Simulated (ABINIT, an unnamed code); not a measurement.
**How the form of the self-energy moves the gap of BN (P6_3/mmc)**

Wanted: the gap of BN (P6_3/mmc) under several approximations, with cost.

Method: PBE and many-body steps on it, plane waves, in ABINIT 10.8.3.

**What was measured.**

- Gap 5.98 eV: direct gap suggested from cathodoluminescence and absorption; cathodoluminescence and optical absorption; bulk crystal (high-quality single crystal, earlier work) (quoted in “Near band gap photoluminescence properties of hexagonal boron nitride”, 2008, arxiv:0804.2760).

### Step 1. The structure

The structure is hexagonal, space group P6_3/mmc (No. 194). Conventional cell: a = 2.504 Å, b = 2.504 Å, c = 6.661 Å, α = 90.00°, β = 90.00°, γ = 120.00°. B has 3 N at 1.45 Å nearest. Nearest to N lie 3 B at 1.45 Å. Farther neighbours and most contacts between anions are not listed.

The cell and positions come from the Crystallography Open Database and are kept as given unless a step says otherwise.

### Step 2. Empty states on the mesh, 6×6×4 mesh, 340 bands

This step: ABINIT 10.8.3; DFT, PBE, plane waves, norm-conserving pseudopotentials.

The sums over transitions need many empty states on a uniform mesh; this step solves for them.

Input file run.abi:

```
acell 3*1.0 Angstrom
rprim 
  2.503989999987 0.000000000003 0.000000000000
  -1.251994999996 2.168518950810 0.000000000000
  0.000000000000 0.000000000000 6.661200000000
ntypat 2
znucl 5 7
natom 4
typat 1 1 2 2
xred 
  0.333333333333 0.666666666667 0.250000000000
  0.666666666667 0.333333333333 0.750000000000
  0.333333333333 0.666666666667 0.750000000000
  0.666666666667 0.333333333333 0.250000000000
pp_dirpath "pseudos"
pseudos "B.upf, N.upf"
ecut 36
ngkpt 6 6 4
nshiftk 1
shiftk 0 0 0
kptopt 1
chksymbreak 0
irdden 1
istwfk *1
nband 340
prtvol 0
optdriver 6
gwr_task "HDIAGO"
paral_kgb 0
occopt 1
indata_prefix "in"
outdata_prefix "out"
tmpdata_prefix "tmp"
```

On the command line:

```
$ OMP_NUM_THREADS=1 mpirun -n 8 abinit run.abi > log
```

Output:

```text
.Version 10.8.3 of ABINIT. v10.8.2 released Aug 2026.

 Symmetries : space group P6_3/m m c (#194); Bravais hP (primitive hexag.)
[... echo of the input left out ...]
== DATASET  1 ==================================================================
-   mpi_nproc: 8, omp_nthreads: 1 (-1 if OMP is not activated)

--- !DatasetInfo
iteration_state: {dtset: 1, }
dimensions: {natom: 4, nkpt: 21, mband: 340, nsppol: 1, nspinor: 1, nspden: 1, mpw: 2542, }
cutoff_energies: {ecut:  36.0, pawecutdg:  -1.0, }
[...]
Indirect band gap semiconductor
 Fundamental gap:     4.314 (eV)
   VBM:     2.782 (eV) at k: [ 3.3333E-01,  3.3333E-01,  5.0000E-01]
   CBM:     7.096 (eV) at k: [ 5.0000E-01,  0.0000E+00,  0.0000E+00]
 Direct gap:         4.670 (eV) at k: [ 3.3333E-01,  3.3333E-01,  5.0000E-01]

== END DATASET(S) ==============================================================
================================================================================

 -outvars: echo values of variables after computation  --------
           etotal      0.0000000000E+00
            nband         340
             nkpt          21
          spgroup         194
 [... the other variables as echoed above ...]

 Calculation completed.
```

It took 69 s on 8 MPI ranks of Intel Xeon Platinum 8375C at 2.90GHz (Ice Lake), shared host; peak memory 3.3 GiB; 8.4 min of CPU time.

Numbers from this step:

```
gap                                                           : 4.314 eV
k of the valence top                                          : 0.3333, 0.3333, 0.5
k of the conduction bottom                                    : 0.5, 0, 0
least direct gap                                              : 4.670 eV
k points computed                                             : 21
lowest point of the top converged band, above the valence top : 234.9443 eV
```

On this mesh the gap is 4.314 eV.

The density comes from a self-consistent run that is not shown.

### Step 3. Screening, 6×6×4 mesh, 140 bands, screening to 212.2 eV

The RPA dielectric matrix is built and inverted for each q.

This step: RPA screening on PBE, plane waves, norm-conserving pseudopotentials.

run.abi: that of step 2 with these lines changed.

```diff
@@ -22,10 +22,11 @@
 chksymbreak 0
-irdden 1
 istwfk *1
-nband 340
-prtvol 0
-optdriver 6
-gwr_task "HDIAGO"
-paral_kgb 0
 occopt 1
+irdwfk 1
+optdriver 3
+nband 140
+ecuteps 7.8
+inclvkb 2
+awtr 1
+symchi 1
 indata_prefix "in"
```

Output:

```text
.Version 10.8.3 of ABINIT. v10.8.2 released Aug 2026.

 Symmetries : space group P6_3/m m c (#194); Bravais hP (primitive hexag.)
[... echo of the input left out ...]
== DATASET  1 ==================================================================
-   mpi_nproc: 8, omp_nthreads: 1 (-1 if OMP is not activated)

--- !DatasetInfo
iteration_state: {dtset: 1, }
dimensions: {natom: 4, nkpt: 21, mband: 140, nsppol: 1, nspinor: 1, nspden: 1, mpw: 2542, }
cutoff_energies: {ecut:  36.0, pawecutdg:  -1.0, }
electrons: {nelect:   1.60000000E+01, charge:   0.00000000E+00, occopt:   1.00000000E+00, tsmear:   1.00000000E-02, }

 SCREENING: Calculation of the susceptibility and dielectric matrices

 Based on a program developped by R.W. Godby, V. Olevano, G. Onida, and L. Reining.
 Incorporated in ABINIT by V. Olevano, G.-M. Rignanese, and M. Torrent.
.Using double precision arithmetic ; gwpc =  8

[... cell and pseudopotentials left out ...]
--------------------------------------------------------------------------------

 ==== K-mesh for the wavefunctions ====
 Number of points in the irreducible wedge :    21
[... list of points left out ...]
 Together with 24 symmetry operations and time-reversal symmetry
 yields   144 points in the full Brillouin Zone.

 ==== Q-mesh for the screening function ====
 Number of points in the irreducible wedge :    21
[... list of points left out ...]
 Together with 24 symmetry operations and time-reversal symmetry
 yields   144 points in the full Brillouin Zone.

 setmesh: FFT mesh size selected  =    15x   15x   50
          total number of points  =        11250

 vcoul_init : cutoff-mode = AUXILIARY_FUNCTION
 q-points for optical limit:   1
     1)      0.000010    0.000020    0.000030

- screening: taking advantage of time-reversal symmetry
- Maximum band index for partially occupied states nbvw = 8
- Remaining bands to be divided among processors   nbcw = 132
- Number of bands treated by each node ~16

 Number of electrons calculated from density =   16.0000; Expected =   16.0000
 average of density, n =  0.065550
 r_s =    1.5386
 omega_plasma =   24.6969 [eV]

 calculating chi0 at frequencies [eV] :
  1    0.000000E+00    0.000000E+00
  2    0.000000E+00    2.469694E+01

--------------------------------------------------------------------------------
  q-point number  1        q = ( 0.000000, 0.000000, 0.000000) [r.l.u.]
--------------------------------------------------------------------------------
[... chi0 elements left out ...]
 For q-point:  0.000010 0.000020 0.000030
  dielectric constant =   4.2249
  dielectric constant without local fields =   4.5500

  Average fulfillment of the sum rule on Im[epsilon] for q-point    1 :     89.76  [%]
[... wings left out ...]
  q-point number  2        q = ( 0.166667, 0.000000, 0.000000) [r.l.u.]
--------------------------------------------------------------------------------
[... chi0 elements left out ...]
  Average fulfillment of the sum rule on Im[epsilon] for q-point    2 :     93.88  [%]

 [... 19 further q-points ...]
```

Run time: 2.7 min. Hardware: 8 MPI ranks; peak memory 1.6 GiB; 20 min of CPU time.

Numbers from this step:

```
ε∞ with local fields, on this mesh, along the program's q direction : 4.225
the same without local fields                                       : 4.55
plasma frequency                                                    : 24.70 eV
plane waves in the screening matrix                                 : 225
```

Local fields lower ε∞ by 7 %. On a Γ-centred mesh this coarse the value itself is usually too large, while a short band sum pulls it down.

### Step 4. G0W0, Godby-Needs plasmon pole

The self-energy is evaluated for the states that the input lists, and the levels follow from it, in one-shot runs by the linearised quasiparticle equation.

This step: G0W0 on PBE, plane waves, norm-conserving pseudopotentials.

run.abi: that of step 3 with these lines changed.

```diff
@@ -25,8 +25,19 @@
 irdwfk 1
-optdriver 3
+optdriver 4
 nband 140
+gwcalctyp 0
+ecutsigx 36
+symsigma 1
+nkptgw 3
+kptgw 
+  0.3333333333 0.3333333333 0.5000000000
+  0.5000000000 0.0000000000 0.0000000000
+  0.0000000000 0.0000000000 0.0000000000
+bdgw 
+  7 10
+  7 10
+  7 10
 ecuteps 7.8
-inclvkb 2
-awtr 1
-symchi 1
+irdscr 1
+ppmodel 1
 indata_prefix "in"
```

Output:

```text
.Version 10.8.3 of ABINIT. v10.8.2 released Aug 2026.

 Symmetries : space group P6_3/m m c (#194); Bravais hP (primitive hexag.)
[... echo of the input left out ...]
== DATASET  1 ==================================================================
-   mpi_nproc: 8, omp_nthreads: 1 (-1 if OMP is not activated)

--- !DatasetInfo
iteration_state: {dtset: 1, }
dimensions: {natom: 4, nkpt: 21, mband: 140, nsppol: 1, nspinor: 1, nspden: 1, mpw: 2542, }
cutoff_energies: {ecut:  36.0, pawecutdg:  -1.0, }
electrons: {nelect:   1.60000000E+01, charge:   0.00000000E+00, occopt:   1.00000000E+00, tsmear:   1.00000000E-02, }

 SIGMA: Calculation of the GW corrections

 Based on a program developped by R.W. Godby, V. Olevano, G. Onida, and L. Reining.
 Incorporated in ABINIT by V. Olevano, G.-M. Rignanese, and M. Torrent.
.Using double precision arithmetic ; gwpc =  8

[... cell and pseudopotentials left out ...]
--------------------------------------------------------------------------------

 ==== K-mesh for the wavefunctions ====
 Number of points in the irreducible wedge :    21
[... list of points left out ...]
 Together with 24 symmetry operations and time-reversal symmetry
 yields   144 points in the full Brillouin Zone.

 ==== Q-mesh for screening function ====
 Number of points in the irreducible wedge :    21
[... list of points left out ...]
 Together with 24 symmetry operations and time-reversal symmetry
 yields   144 points in the full Brillouin Zone.

 vcoul_init : cutoff-mode = AUXILIARY_FUNCTION
 q-points for optical limit:   1
     1)      0.000010    0.000020    0.000030
 setmesh: FFT mesh size selected  =    24x   24x   72
          total number of points  =        41472

 Number of electrons calculated from density =   16.0000; Expected =   16.0000
 average of density, n =  0.065550
 r_s =    1.5386
 omega_plasma =   24.6969 [eV]

 === KS Band Gaps ===
  >>>> For spin  1
   Minimum direct gap =   4.6696 [eV], located at k-point      :   0.3333  0.3333  0.5000
   Fundamental gap    =   4.3142 [eV], Top of valence bands at :   0.3333  0.3333  0.5000
                                       Bottom of conduction at :   0.5000  0.0000  0.0000
 SIGMA fundamental parameters:
 PLASMON POLE MODEL  1
 number of plane-waves for SigmaX                 2481
 number of plane-waves for SigmaC and W            225
 number of plane-waves for wavefunctions          2481
 number of bands                                   140
 number of independent spin polarizations            1
 number of spinorial components                      1
 number of k-points in IBZ                          21
 number of q-points in IBZ                          21
 number of symmetry operations                      24
 number of k-points in BZ                          144
 number of q-points in BZ                          144
 number of frequencies for dSigma/dE                 9
 frequency step for dSigma/dE [eV]                0.25
 number of omega for Sigma on real axis              0
 max omega for Sigma on real axis  [eV]           0.00
 zcut for avoiding poles [eV]                     0.10

 EPSILON^-1 parameters (SCR file):
 dimension of the eps^-1 matrix on file            225
 dimension of the eps^-1 matrix used               225
 number of plane-waves for wavefunctions          2481
 number of bands                                   140
 number of q-points in IBZ                          21
 number of frequencies                               2
 number of real frequencies                          1
 number of imag frequencies                          1

 matrix elements of self-energy operator (all in [eV])

 Perturbative Calculation

--- !SelfEnergy_ee
iteration_state: {dtset: 1, }
kpoint     : [   0.333,    0.333,    0.500, ]
spin       : 1
KS_gap     :    4.670
QP_gap     :    6.258
Delta_QP_KS:    1.588
data: !SigmaeeData |
     Band     E0 <VxcDFT>   SigX SigC(E0)      Z dSigC/dE  Sig(E)    E-E0       E
        7   2.782 -16.630 -19.896   2.341   0.804  -0.243 -17.374  -0.743   2.038
        8   2.782 -16.630 -19.896   2.341   0.804  -0.243 -17.374  -0.743   2.038
        9   7.451 -10.920  -5.627  -4.278   0.832  -0.202 -10.076   0.845   8.296
       10   7.451 -10.920  -5.627  -4.278   0.832  -0.202 -10.076   0.845   8.296

--- !SelfEnergy_ee
iteration_state: {dtset: 1, }
kpoint     : [   0.500,    0.000,    0.000, ]
spin       : 1
KS_gap     :    4.750
QP_gap     :    6.289
Delta_QP_KS:    1.538
data: !SigmaeeData |
     Band     E0 <VxcDFT>   SigX SigC(E0)      Z dSigC/dE  Sig(E)    E-E0       E
        7   1.355 -14.859 -18.586   2.477   0.804  -0.243 -15.865  -1.006   0.349
        8   2.345 -16.389 -19.872   2.473   0.803  -0.246 -17.199  -0.810   1.535
[...]
--- !SelfEnergy_ee
iteration_state: {dtset: 1, }
kpoint     : [   0.000,    0.000,    0.000, ]
spin       : 1
KS_gap     :    6.581
QP_gap     :    7.877
Delta_QP_KS:    1.296
data: !SigmaeeData |
     Band     E0 <VxcDFT>   SigX SigC(E0)      Z dSigC/dE  Sig(E)    E-E0       E
[...]
8   1.476 -18.428 -22.714   3.061   0.811  -0.233 -19.421  -0.993   0.483
        9   8.056  -8.607  -4.485  -3.768   0.854  -0.171  -8.304   0.303   8.359
       10  13.045 -13.671  -7.109  -4.919   0.803  -0.246 -12.352   1.318  14.363

== END DATASET(S) ==============================================================
================================================================================

 -outvars: echo values of variables after computation  --------
           etotal      0.0000000000E+00
            nband         140
             nkpt          21
          spgroup         194
 [... the other variables as echoed above ...]

 Calculation completed.
```

The job ended after 36 s (8 MPI ranks; peak memory 1.8 GiB; 4.7 min of CPU time).

Numbers from this step:

| Quantity | Value |
| --- | --- |
| G0W0 gap on the points computed | 5.786 eV |
| starting gap on the mesh | 4.314 eV |
| k of the valence top | 0.3333, 0.3333, 0.5 |
| k of the conduction bottom | 0.5, 0, 0 |
| Z at the valence top | 0.804 |
| Z at the conduction bottom | 0.84 |
| least direct G0W0 gap on the computed points | 6.258 eV |

The gap on the mesh goes from 4.31 eV to 5.79 eV, a correction of +1.47 eV.

(Part 1 of 2 ends here.)

[Paths, hosts, dates, memory and timing lines, banners, echoed tables and standing remarks are left out of the program output.]

[Logs are printed without paths, hosts, clocks, repeated set-up lines and the standing remarks that a program may print on its own settings, such as how far it seeks lower states.]

[Runs of the session that timed out or met a known fault of the program may be left out.]

[Hosts, paths, dates, database ids (printed as entryN), source tags and the programs' standing remarks are cut or masked in the printed files.]

[G0W0 gaps are taken among the corrected bands and points alone; a level outside them can change the order at an edge.]

[Where the unnamed code stands beside ABINIT at settings called matched, ABINIT's density can come from a denser mesh and the files from another edition; pairs whose starting gaps differed by over 0.03 eV were left out, so agreement reads better than it is.]
